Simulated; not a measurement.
**Nb2CSe2 (model structure): what the settings do to the optical spectrum**

How far do the settings move the optical read-outs of Nb2CSe2 (model structure)? The cell was made here by substitution or stacking, whether or not such a phase is known.

Main program and level: unnamed code; DFT, PBE, plane-wave PAW, default files, scalar-relativistic, independent-particle optical response without local fields.

### Step 1. Set-up

The cell holds 5 atoms: 2 Nb, 2 Se and 1 C. Its edges and angles: a = 3.418 Å, b = 3.418 Å, c = 34.788 Å, α = 90.0°, β = 90.0°, γ = 60.0°. All S replaced by Se in a single layer of Nb2CS2. Vacuum lies along c. The height across the vacuum is the one that the program set for its solve, not the one typed.

### Step 2. Relaxation

The structure was built or cut out here, so it is relaxed before any spectrum is computed.

This step: DFT, PBE, plane-wave PAW, default files, scalar-relativistic, relaxation.

The input, input.yaml:

```yaml
crystal:
  lattice:
    - [3.41797068, 0.0, 0.0]
    - [1.70898534, 2.96004944, 0.0]
    - [0.0, 0.0, 21.26276667]
  atoms:
    - { symbol: Nb, position: [0.33333333, 0.33333333, 0.44915454] }
    - { symbol: Nb, position: [0.66666667, 0.66666667, 0.55084546] }
    - { symbol: Se, position: [0.33333333, 0.33333333, 0.62919746] }
    - { symbol: Se, position: [0.66666667, 0.66666667, 0.37080254] }
    - { symbol: C, position: [0.0, 0.0, 0.5] }
  periodic: [true, true, false]
kpoints:
  mp_grid: { grid: [9, 9, 1] }
scf:
  occupations: { method: fermi_dirac, width: 0.05 }
hamiltonian:
  xc: pbe
  pseudopotentials: { kind: paw }
output:
  forces: true
  stress: true
relax:
  f_tol: 0.02
  max_steps: 50
  cell: {}
```

On the command line:

```sh
$ dft run input.yaml --threads 4 --pin off --max-ram 8192MiB --backend cpu --events-out ev --progress --plain --runs-dir out
```

Numbers of over 12 decimals in the logs are rounded to 6 here.

The program printed:

```text
[...]
cell:  # Å, volume = 333.1765 Å³
    - [3.325483, 0.0, 0]
    - [1.662741, 2.879953, 0]
    - [0, 0, 34.788382]
  atoms:
    - { symbol: Nb, position: [0.333333, 0.333333, 0.272196] }
    - { symbol: Nb, position: [0.666667, 0.666667, 0.339007] }
    - { symbol: Se, position: [0.333333, 0.333333, 0.391091] }
    - { symbol: Se, position: [0.666667, 0.666667, 0.220112] }
    - { symbol: C, position: [0, 0, 0.305602] }
[key lines of the parts left out:]
SCF converged after 7 iterations
Free energy (F): -20297.704820 eV
Fermi energy:    -5.074400 eV
P = ½ c Tr σ = -0.0267 N/m
```

Run time: 8.2 s. Hardware: 4 threads of Intel Xeon 6975P-C (Granite Rapids), shared host; peak memory 0.79 GiB; 29 s of CPU time.

With the open boundary the program solves in a cell lengthened to 34.8 Å along the normal; volumes below are of that cell.

Relaxation path:

| step | energy less that of the first step (eV) | largest force component (eV/Å) | volume (Å³) |
| --- | --- | --- | --- |
| 1 | 0.0000 | 1.5498 | 351.97 |
| 2 | -0.3071 | 0.1066 | 346.26 |
| 3 | -0.3550 | 0.1175 | 337.92 |
| 4 | -0.3637 | 0.0425 | 332.85 |
| 5 | -0.3637 | 0.0009 | 333.18 |
| 6* | -0.3620 | 0.0008 | 333.18 |

Relaxation steps marked * repeat the geometry before them on a plane-wave basis chosen anew for their cell, so energy and pressure can jump there.

Forces are held to the 12 operations that the run works with; a distortion that breaks them can't arise in this run.

| cell as run | before | after | change |
| --- | --- | --- | --- |
| a (Å) | 3.418 | 3.325 | -2.7 % |
| b (Å) | 3.418 | 3.325 | -2.7 % |

The atoms that moved most (Å, along periodic axes as changes of fractional coordinates times the final cell, across vacuum about the mean position):

| atom | dx | dy | dz | length |
| --- | --- | --- | --- | --- |
| Se4 | 0.000 | 0.000 | -0.227 | 0.227 |
| Se3 | 0.000 | 0.000 | 0.227 | 0.227 |
| Nb2 | 0.000 | 0.000 | 0.081 | 0.081 |
| Nb1 | 0.000 | 0.000 | -0.081 | 0.081 |

The relaxed structure:

```xyz
5
Lattice="3.3255 0.0000 0.0000 1.6627 2.8800 0.0000 0.0000 0.0000 34.7884" Properties=species:S:1:pos:R:3
Nb    1.6627    0.9600    9.4693
Nb    3.3255    1.9200   11.7935
Se    1.6627    0.9600   13.6054
Se    3.3255    1.9200    7.6573
C     0.0000    0.0000   10.6314
```

The relaxation ends with a largest force component of 7.9e-4 eV/Å.

### Step 3. Spectrum

The spectrum is a sum over vertical transitions between filled and empty bands at the fixed density, so many empty bands are needed.

This step: DFT, PBE, plane-wave PAW, default files, scalar-relativistic, independent-particle optical response without local fields.

The input, input.yaml:

```yaml
crystal:
  lattice:
    - [3.3254829295, 0.0, 0.0]
    - [1.6627414647, 2.8799526968, 0.0]
    - [0.0, 0.0, 20.95]
  atoms:
    - { symbol: Nb, position: [0.3333333333, 0.3333333333, 0.4445292573] }
    - { symbol: Nb, position: [0.6666666667, 0.6666666667, 0.5554707427] }
    - { symbol: Se, position: [0.3333333333, 0.3333333333, 0.6419596905] }
    - { symbol: Se, position: [0.6666666667, 0.6666666667, 0.3580403095] }
    - { symbol: C, position: [0.0, 0.0, 0.5] }
kpoints:
  mp_grid: { grid: [12, 12, 1] }
scf:
  occupations: { method: fermi_dirac, width: 0.05 }
hamiltonian:
  xc: pbe
  pseudopotentials: { kind: paw }
output:
  optics:
    e_range: [0, 20]
    de: 0.05
    sigma: 0.1
    drude_damping: 0.03
    nscf_kmesh: { grid: [18, 18, 1] }
    bands: { spectra_wanted_up_to: 20 }
```

The program printed:

```text
[...]
Crystal: 5 atoms, lattice volume = 200.643 Å³
Basis set: ecut = 420 eV, 3983 PW (Γ)
Bands: 38, of which v1, the nominal top of the filled ones, is band 31 counted from 1 (30 counted from 0)
[...]
k-points: 19 of 144
[...]
SCF 1 converged in 10 iterations: F = -20297.700562 eV  dr2 = 8.65e-12
[...]
SCF converged after 10 iterations
Free energy (F): -20297.700562 eV
[...]
Fermi energy:    2.883573 eV
[...]
(head of the table of spectra)
# intraband_term = drude
# n_periodic_directions = 2
# eps1_interband_at_0(xx yy zz xy xz yz) = 30.221154 30.221154 7.736407 0.000000 0.000000 -0.000000
# eps1_interband_at_0_completed(xx yy zz) = 30.237696 30.237696 7.753256
# k_sum = mesh_cells
# eps2_relative_error = 0.0011
# drude_weight_relative_error = 0.0022
# eps1_interband_at_0_relative_error = 0.0083
# f_sum_interband_n_eff(xx yy zz) = 36.745814 36.745814 37.433836
# f_sum_interband_n_eff_momentum_only(xx yy zz) = 34.321356 34.321356 34.955856
# fermi_ev = 2.912981
# fermi_mp_grid = 18 18 1
# fermi_mp_shift = 0 0 0
# occupation_method = fermi_dirac
# smearing_width_ev = 5e-2
# drude_damping_ev = 3e-2
# drude_plasma_energy_squared_ev2(xx yy zz xy xz yz) = 5.443535 5.443535 0.000000 0.000000 0.000000 0.000000
# drude_plasma_energy_ev(xx yy zz) = 2.333138 2.333138 0.000000
# f_sum_intraband_n_eff(xx yy zz) = 0.792119 0.792119 0.000000
# f_sum_n_eff(xx yy zz) = 37.537933 37.537933 37.433836 of n_electrons = 62.000000
```

Elapsed: 36 s, on 4 threads; peak memory 1.8 GiB.

Numbers from this step:

* strongest absorbance peak: 3.461 eV
* peak absorbance: 23.20 %
* bands summed: 113
* spectra valid up to: 27.84 eV
* program's estimate of the k-sum error in Im epsilon: 0.11 %
* electrons in the f-sum: 37.54

The absorbance of the free sheet, E ∥ x or y has structure finer than the step of the table below, so its rows give means over 0.5 eV, whole bins alone (the curve runs from 0.3 to 20 eV). Peaks (eV: height): 3.45: 23.2, 4.65: 22.5, 5.85: 18.1, 6.55: 21.8, 7.30: 19.9, 8.85: 19.0, 10.40: 19.6.

Absorbance of the free sheet, E ∥ x or y against photon energy; means over each step:

photon energy (eV), absorbance of the free sheet, E ∥ x or y (%) and a bar from the least value:
```
      1.0       12.7 ################
      1.5        9.7 ##########
      2.0        7.0 #####
      2.5       11.9 ##############
      3.0       13.6 ##################
      3.5       20.4 ##############################
      4.0       19.2 ############################
      4.5       20.4 ##############################
      5.0       18.3 ##########################
      5.5       16.8 #######################
      6.0       15.2 ####################
      6.5       17.5 #########################
      7.0       16.9 ########################
      7.5       17.8 #########################
      8.0       14.3 ###################
      8.5       16.4 #######################
      9.0       17.5 #########################
      9.5       16.6 #######################
     10.0       15.5 #####################
     10.5       18.2 ##########################
     11.0       13.5 #################
     11.5       13.1 #################
     12.0       11.8 ##############
     12.5       11.2 #############
     13.0       12.0 ###############
     13.5       10.6 ############
     14.0       10.0 ###########
     14.5        9.6 ##########
     15.0        8.0 #######
     15.5        8.5 ########
     16.0        6.7 #####
     16.5        6.1 ####
     17.0        5.5 ###
     17.5        5.9 ####
     18.0        5.2 ##
     18.5        4.6 #
     19.0        4.0 
     19.5        4.0
```

### Step 4. Functional LDA

Another local or semilocal functional on the same cell shows how much of the result is the choice of functional.

This step: DFT, LDA, plane-wave PAW, default files, scalar-relativistic, independent-particle optical response without local fields.

Edit input.yaml of step 3 so:

```diff
@@ -16,3 +16,3 @@
 hamiltonian:
-  xc: pbe
+  xc: lda
   pseudopotentials: { kind: paw }
```

The program printed:

```text
[...]
Crystal: 5 atoms, lattice volume = 200.643 Å³
Basis set: ecut = 420 eV, 3983 PW (Γ)
Bands: 38, of which v1, the nominal top of the filled ones, is band 31 counted from 1 (30 counted from 0)
[...]
k-points: 19 of 144
[...]
SCF 1 converged in 11 iterations: F = -19898.785236 eV  dr2 = 7.28e-13
[...]
SCF converged after 11 iterations
Free energy (F): -19898.785236 eV
[...]
Fermi energy:    2.594375 eV
[...]
(head of the table of spectra)
# intraband_term = drude
# n_periodic_directions = 2
[...]
# eps1_interband_at_0_completed(xx yy zz) = 31.065086 31.065086 7.816618
# k_sum = mesh_cells
# eps2_relative_error = 0.0012
# drude_weight_relative_error = 0.0021
# eps1_interband_at_0_relative_error = 0.0103
# f_sum_interband_n_eff(xx yy zz) = 36.773912 36.773912 37.451130
# f_sum_interband_n_eff_momentum_only(xx yy zz) = 34.414294 34.414294 35.040799
# fermi_ev = 2.623558
# fermi_mp_grid = 18 18 1
# fermi_mp_shift = 0 0 0
# occupation_method = fermi_dirac
# smearing_width_ev = 5e-2
# drude_damping_ev = 3e-2
[...]
# drude_plasma_energy_ev(xx yy zz) = 2.330858 2.330858 0.000000
# f_sum_intraband_n_eff(xx yy zz) = 0.790571 0.790571 0.000000
# f_sum_n_eff(xx yy zz) = 37.564484 37.564484 37.451130 of n_electrons = 62.000000
```

Elapsed: 36 s, on 4 threads; peak memory 1.8 GiB.

This step gave:

```
strongest absorbance peak                           : 3.434 eV
peak absorbance                                     : 23.53 %
spectra valid up to                                 : 27.98 eV
program's estimate of the k-sum error in Im epsilon : 0.12 %
electrons in the f-sum                              : 37.56
```

The absorbance of the free sheet has structure finer than the step of the table below, so its rows give means over 1 eV, whole bins alone (the curve runs from 0.3 to 20 eV). Peaks (eV: height): base run 3.5: 23.2, 4.7: 22.5, 5.8: 18.1, 6.5: 21.8, 7.3: 19.9, 8.8: 19.0, 10.4: 19.6; functional LDA 3.5: 23.5, 4.7: 22.3, 5.8: 18.0, 6.5: 21.9, 7.2: 20.4, 8.8: 18.0, 10.4: 19.3.

The runs together. The absorbance of the free sheet by photon energy; means over each step:

| photon energy (eV) | base run (%) | functional LDA (%) |
| --- | --- | --- |
| 1 | 11.8 | 11.8 |
| 2 | 8.56 | 8.84 |
| 3 | 15.2 | 15.7 |
| 4 | 19.6 | 19.8 |
| 5 | 19.0 | 18.9 |
| 6 | 15.4 | 15.6 |
| 7 | 18.1 | 18.2 |
| 8 | 15.4 | 15.5 |
| 9 | 17.1 | 17.0 |
| 10 | 16.6 | 16.4 |
| 11 | 14.3 | 13.9 |
| 12 | 12.1 | 12.1 |
| 13 | 11.4 | 11.2 |
| 14 | 10.1 | 9.95 |
| 15 | 8.71 | 8.67 |
| 16 | 6.87 | 6.75 |
| 17 | 5.77 | 5.80 |
| 18 | 5.19 | 5.13 |
| 19 | 4.18 | 4.09 |

The strongest peak goes from 3.46 to 3.43 eV, at about the same cost.

### Step 5. Functional PBEsol

The cell stays as it is, so only the potential changes with the functional.

This step: DFT, PBEsol, plane-wave PAW, default files, scalar-relativistic, independent-particle optical response without local fields.

Edit input.yaml of step 4 so:

```diff
@@ -16,3 +16,3 @@
 hamiltonian:
-  xc: lda
+  xc: pbesol
   pseudopotentials: { kind: paw }
```

The program printed:

```text
[...]
Crystal: 5 atoms, lattice volume = 200.643 Å³
Basis set: ecut = 420 eV, 3983 PW (Γ)
Bands: 38, of which v1, the nominal top of the filled ones, is band 31 counted from 1 (30 counted from 0)
[...]
k-points: 19 of 144
[...]
SCF 1 converged in 10 iterations: F = -20090.210848 eV  dr2 = 1.72e-12
[...]
SCF converged after 10 iterations
Free energy (F): -20090.210848 eV
[...]
Fermi energy:    2.790996 eV
[...]
(head of the table of spectra)
# intraband_term = drude
# n_periodic_directions = 2
[...]
# eps1_interband_at_0_completed(xx yy zz) = 31.034493 31.034493 7.762508
# k_sum = mesh_cells
# eps2_relative_error = 0.0012
# drude_weight_relative_error = 0.0023
# eps1_interband_at_0_relative_error = 0.0107
# f_sum_interband_n_eff(xx yy zz) = 36.778111 36.778111 37.469151
# f_sum_interband_n_eff_momentum_only(xx yy zz) = 34.380947 34.380947 35.017253
# fermi_ev = 2.821084
# fermi_mp_grid = 18 18 1
# fermi_mp_shift = 0 0 0
# occupation_method = fermi_dirac
# smearing_width_ev = 5e-2
# drude_damping_ev = 3e-2
[...]
# drude_plasma_energy_ev(xx yy zz) = 2.338554 2.338554 0.000000
# f_sum_intraband_n_eff(xx yy zz) = 0.795801 0.795801 0.000000
# f_sum_n_eff(xx yy zz) = 37.573912 37.573912 37.469151 of n_electrons = 62.000000
```

Wall time 36 s (4 threads); peak memory 1.8 GiB.

This step gave:

| Quantity | Value |
| --- | --- |
| strongest absorbance peak | 3.459 eV |
| peak absorbance | 23.65 % |
| spectra valid up to | 27.88 eV |
| electrons in the f-sum | 37.57 |

The absorbance of the free sheet has structure finer than the step of the table below, so its rows give means over 0.5 eV, whole bins alone (the curve runs from 0.3 to 20 eV). Peaks (eV: height): base run 3.45: 23.2, 4.65: 22.5, 5.85: 18.1, 6.55: 21.8, 7.30: 19.9, 8.85: 19.0, 10.40: 19.6; functional PBEsol 3.45: 23.6, 4.65: 22.5, 5.85: 18.0, 6.60: 22.2, 7.20: 20.3, 8.85: 18.6, 10.35: 19.5.

The runs together. The absorbance of the free sheet by photon energy; means over each step:

| photon energy (eV) | base run (%) | functional PBEsol (%) |
| --- | --- | --- |
| 1.0 | 12.7 | 12.5 |
| 1.5 | 9.67 | 9.84 |
| 2.0 | 6.95 | 7.12 |
| 2.5 | 11.9 | 12.0 |
| 3.0 | 13.6 | 13.7 |
| 3.5 | 20.4 | 20.7 |
| 4.0 | 19.2 | 19.3 |
| 4.5 | 20.4 | 20.5 |
| 5.0 | 18.3 | 18.3 |
| 5.5 | 16.8 | 16.9 |
| 6.0 | 15.2 | 15.4 |
| 6.5 | 17.5 | 17.5 |
| 7.0 | 16.9 | 17.2 |
| 7.5 | 17.8 | 18.2 |
| 8.0 | 14.3 | 14.8 |
| 8.5 | 16.4 | 16.3 |
| 9.0 | 17.5 | 17.7 |
| 9.5 | 16.6 | 16.8 |
| 10.0 | 15.5 | 15.9 |
| 10.5 | 18.2 | 17.7 |
| 11.0 | 13.5 | 13.5 |
| 11.5 | 13.1 | 13.0 |
| 12.0 | 11.8 | 11.8 |
| 12.5 | 11.2 | 11.2 |
| 13.0 | 12.0 | 11.7 |
| 13.5 | 10.6 | 10.4 |
| 14.0 | 10.0 | 9.91 |
| 14.5 | 9.56 | 9.47 |
| 15.0 | 8.04 | 7.97 |
| 15.5 | 8.48 | 8.36 |
| 16.0 | 6.67 | 6.53 |
| 16.5 | 6.07 | 5.99 |
| 17.0 | 5.54 | 5.49 |
| 17.5 | 5.92 | 5.96 |
| 18.0 | 5.23 | 5.12 |
| 18.5 | 4.56 | 4.49 |
| 19.0 | 3.99 | 3.92 |
| 19.5 | 4.05 | 4.01 |

The strongest peak stays at 3.46 eV, at about the same cost.

### Step 6. Cost and result

Times are for 4 threads of Intel Xeon 6975P-C (Granite Rapids), shared host. The runs compared:

| no. | run | strongest absorbance peak (eV) | time | memory (GiB) |
| --- | --- | --- | --- | --- |
| 1 | spectrum | 3.461 | 36 s | 1.8 |
| 2 | functional LDA | 3.434 | 36 s | 1.8 |
| 3 | functional PBEsol | 3.459 | 36 s | 1.8 |

### Step 7. Outcome

| Quantity | Value |
| --- | --- |
| strongest absorbance peak | 3.46 eV |
| peak absorbance | 23.2 % |

In words: In the base run the highest peak of the absorbance, the carriers’ rise at the lowest energies apart, is 23.2 % of normally incident light, at 3.46 eV (E ∥ x, up to 20 eV). The carriers' damping of 0.03 eV is typed, not computed; it shapes the response at the lowest energies. The run has no spin polarisation; magnetic order or correlation, untested here, could change the spectrum. In the base run the cell is 20.9 Å high, and the in-plane polarisability is (ε − 1) times that height over 4π; a run in another cell uses its own height. The Fermi-Dirac width of 0.05 eV acts as an electron temperature of 580 K in the carriers' term.

[Logs are printed without paths, hosts, clocks, repeated set-up lines and the standing remarks that a program may print on its own settings, such as how far it seeks lower states.]

[Hosts, paths, dates, database ids (printed as entryN), source tags and the programs' standing remarks are cut or masked in the printed files.]
